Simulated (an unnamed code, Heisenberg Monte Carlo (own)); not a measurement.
# Fe3Ge: a mean-field model with two kinds of site, by hand

Fe3Ge holds two kinds of magnetic site. Work out the mean-field ordering temperature by hand from the computed couplings, and check the program's value.

Main program and level: unnamed code; PBEsol; plane-wave spin-polarised DFT, collinear, PAW, exchange couplings from one run's states; PAW set soft_1.

In doubt: couplings from runs with rigid moments are approximate, which bears on exchange couplings and what follows from them.

## Step 1: The starting structure

It takes space group Fm-3m (No. 225, cubic). The conventional cell has a = 5.751 Å, b = 5.751 Å, c = 5.751 Å, α = 90.00°, β = 90.00°, γ = 90.00°. Fe has 8 Fe at 2.49 Å nearest. Nearest to Fe lie 4 Ge at 2.49 Å and 4 Fe at 2.49 Å. Nearest to Ge lie 8 Fe at 2.49 Å. Farther neighbours are not listed.

## Step 2: The couplings

input.yaml

```yaml
crystal:
  lattice:
    - [0.0, 2.8755854299, 2.8755854299]
    - [2.8755854299, 0.0, 2.8755854299]
    - [2.8755854299, 2.8755854299, 0.0]
  atoms:
    - { symbol: Fe, position: [0.5, 0.5, 0.5], spin: 2.6 }
    - { symbol: Fe, position: [0.25, 0.25, 0.25], spin: 1.6 }
    - { symbol: Fe, position: [0.75, 0.75, 0.75], spin: 1.6 }
    - { symbol: Ge, position: [0.0, 0.0, 0.0] }
magnetization:
  spin_polarized: true
kpoints:
  mp_grid: { grid: [12, 12, 12] }
  band_path:
    path:
      - [0.0, 0.0, 0.0]
      - [0.5, 0.0, 0.5]
      - [0.625, 0.25, 0.625]
      - [0.375, 0.375, 0.75]
      - [0.0, 0.0, 0.0]
      - [0.5, 0.5, 0.5]
      - [0.5, 0.25, 0.75]
    npoints: 11
hamiltonian:
  xc: pbesol
  pseudopotentials: { kind: paw, paw: { folder: soft_1 }, xc_functional: pbe }
scf:
  occupations: { method: fermi_dirac, width: 0.1 }
  lower_state_search: "off"
output:
  write_bands: true
  eigenstates:
    nscf_kmesh: { grid: [12, 12, 12] }
    top_band: c62
    exchange_couplings: { magnetic: [{ species: Fe }] }
checkpoint:
  read: ground.run
```

Started as:

```bash
> dft run input.yaml --threads 4 --pin off --max-ram 8192MiB --backend cpu --events-out ev --progress --plain --runs-dir out
```

Numbers of over 12 decimals in the logs are rounded to 6 here.

What it wrote:

```text
[...]
k-point 0 ↑: bands = [... 27 lower, 16.5998, 17.1560, 17.1560, 17.1560, 17.4126, 17.4126, 19.9649, 21.7604, ... 6 higher]
  k-point 1 ↑: bands = [... 27 lower, 16.5892, 17.0307, 17.0809, 17.0809, 17.4231, 17.4231, 19.9218, 21.6281, ... 6 higher]
  k-point 2 ↑: bands = [... 27 lower, 16.5564, 16.7578, 16.9140, 16.9140, 17.4095, 17.4095, 19.7229, 21.1375, ... 6 higher]
  k-point 71 ↓: bands = [... 27 lower, 17.3456, 18.0464, 18.7957, 18.8056, 18.8056, 18.9194, 19.5291, 19.5291, ... 6 higher]
[key lines of the parts left out:]
SCF converged after 2 iterations
Magnetization: 5.6318 μB (33.8159 up, 28.1841 down)
Free energy (F): -17600.632631 eV
Fermi energy:    17.947581 eV
```

Elapsed: 11 min, on 4 threads of AMD EPYC 7R43, shared host; peak memory 2.4 GiB; 44 min of CPU time.

This run about the ferromagnetic state, at constrained moments, gave the couplings below, with E = −Σ J_ij e_i·e_j over ordered pairs of unit vectors. The magnetic atoms fall into two kinds: Fe(A) (Fe1) and Fe(B) (Fe2 and Fe3). For one atom of each kind the table lists the shells whose term z × |J| reaches 10 % of the larger total from either end (a cut chosen so that the result stays within 4 % of the full sum); s is +1 for parallel and −1 for opposed moments in this state.

| from | to | distance (Å) | z | s | J (meV) | z s J (meV) |
| --- | --- | --- | --- | --- | --- | --- |
| Fe(A) | Fe(B) | 2.49 | 8 | +1 | 22 | 176 |
| Fe(A) | Fe(B) | 4.77 | 24 | +1 | 0.821 | 19.7 |
| Fe(B) | Fe(A) | 2.49 | 4 | +1 | 22 | 88 |
| Fe(B) | Fe(A) | 4.77 | 12 | +1 | 0.821 | 9.85 |
| Fe(B) | Fe(B) | 2.88 | 6 | +1 | 5.52 | 33.1 |
| Fe(B) | Fe(B) | 4.07 | 12 | +1 | -3.96 | -47.5 |

## Step 3: The molecular fields

Let m_A and m_B be the thermal means along each atom's own direction. Each pair counts twice, so an atom of kind a feels h_a = 2 Σ_b M_ab m_b, with M_ab the sum of z s J from a to the atoms of kind b. For classical unit spins m_a ≈ h_a/(3 k_BT) near the transition, so order sets in where k_BT = (2/3) λ, with λ the largest eigenvalue of M.

| M (meV) | to Fe(A) | to Fe(B) |
| --- | --- | --- |
| from Fe(A) | 0 | 195.7 |
| from Fe(B) | 97.85 | -14.40 |

λ = (M_AA + M_BB)/2 + √[((M_AA − M_BB)/2)² + M_AB M_BA] = -7.200 + √[(7.200)² + 19150] = 131 meV, so T = 2 × 131.4 / (3 × 0.08617) = 1016 K. The program, with all shells, gives 1007 K.

## Step 4: Results

* largest eigenvalue of M: 131 meV
* mean-field temperature by hand: 1016 K
* mean-field temperature of the program: 1007 K

What this shows: The 2 × 2 matrix gives a mean-field temperature of 1016 K, 0.93 % from the program's value. The eigenvector has m_B/m_A = 0.67: just below the transition Fe(A) carries the larger order. With fluctuations the other estimates are 649 K by Tyablikov, 663 K by Monte Carlo (own code), smoothed heat-capacity peak and 738 K by its susceptibility peak.

What this leaves open: On simple test lattices, Monte Carlo cells of this size put the heat-capacity peak about 5 % under the transition. In sibling runs with other settings (the kind of rotation and strain; 7 of 7 at rigid moments) the mean-field temperature, where this order stays the lowest by its couplings, runs from 869 to 1044 K. This exercise is set only for crystals whose listed pairs give the program's mean-field value within 4 %, so that agreement is no test of the method. Temperatures are for classical spins of fixed length. Moments collapsed or turned in other starts, so a Heisenberg model is a rough guide here. The cell is a computed entry of a database, at its computed volume; whether it is the phase that this substance takes at low temperature was not checked, so the results belong to this structure alone. The program's own search for lower states was off in the run that this rests on.

[Logs and program files are shortened in this print: banners, set-up blocks, solver, clock and traceback lines can be left out without a mark of their own.]

[Logs are printed without paths, hosts, clocks, repeated set-up lines and the standing remarks that a program may print on its own settings, such as how far it seeks lower states.]

[Hosts, paths, dates, database ids (printed as entryN), source tags and the programs' standing remarks are cut or masked in the printed files.]

[Where a cell is said to come from a database of computed structures, the database is the Materials Project.]
